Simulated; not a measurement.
System: GdCo2Ge2, space group I4/mmm.

The structure is tetragonal, space group I4/mmm (No. 139). Conventional cell: a = 3.950 Å, b = 3.950 Å, c = 10.092 Å, α = 90.00°, β = 90.00°, γ = 90.00°. Nearest to Gd lie 8 Ge at 3.09 Å and 8 Co at 3.20 Å. Co has 4 Ge at 2.32 Å and 4 Co at 2.79 Å and 4 Gd at 3.20 Å nearest. Ge has 4 Co at 2.32 Å and 1 Ge at 2.62 Å and 4 Gd at 3.09 Å nearest. Farther neighbours are not listed.

```
Gd Co Ge
1.0
    -1.97519    1.97519    5.04597
     1.97519   -1.97519    5.04597
     1.97519    1.97519   -5.04597
Gd Co Ge
1 2 2
Direct
  0.00000 0.00000 0.00000
  0.25000 0.75000 0.50000
  0.75000 0.25000 0.50000
  0.37005 0.37005 0.00000
  0.62995 0.62995 0.00000
```

Method: PBEsol with U = 7.8 eV on Gd f; plane-wave spin-polarised DFT, collinear, default PAW files, self-consistent single point. Run with cutoff 420 eV, 16×16×16 k-mesh, Fermi-Dirac occupations, smearing width 0.05 eV, initial order ferro +++, supercell matrix ([1, 0, 0], [0, 1, 0], [0, 0, 1]), start orbitals atoms, PAW set soft 2, starting moments 7 2 2 0 0 μB. The run is spin-polarised. Functional: PBEsol with U = 7.8 eV on Gd f. The cell is a computed entry of a database, at its computed volume; whether it is the phase that this substance takes at low temperature was not checked, so the results belong to this structure alone. The 4f shell is half filled, so it carries no orbital moment to first order.

Predict the site moment.

By Hund's rule a half-filled 4f shell holds seven parallel spins, so Gd carries about 7 μB. The site moments add up to 7.10 μB, near the cell's 7.23 μB; the rest lies between the atoms. Symmetry leaves 3 kinds of site among the 5 atoms, and equivalent atoms carry values of equal size. Of the site moment by atom, the largest in size is 7.09 μB, on Gd1.

Site moment by atom:

| atom | site moment (μB) |
| --- | --- |
| Gd1 | 7.09 |
| Co2 | 0.01 |
| Co3 | 0.01 |
| Ge4 | -0.01 |
| Ge5 | -0.01 |

The run (SCF, PBEsol+U, spin-polarised, GdCo2Ge2, 5 atoms, k-mesh 16×16×16, cutoff 420 eV) took 2.7 min on 4 threads of Arm Neoverse V1, shared host.

[Logs and program files are shortened in this print: banners, set-up blocks, solver, clock and traceback lines can be left out without a mark of their own.]

[Logs are printed without paths, hosts, clocks, repeated set-up lines and the standing remarks that a program may print on its own settings, such as how far it seeks lower states.]

[Hosts, paths, dates, database ids (printed as entryN), source tags and the programs' standing remarks are cut or masked in the printed files.]

[Where a cell is said to come from a database of computed structures, the database is the Materials Project.]
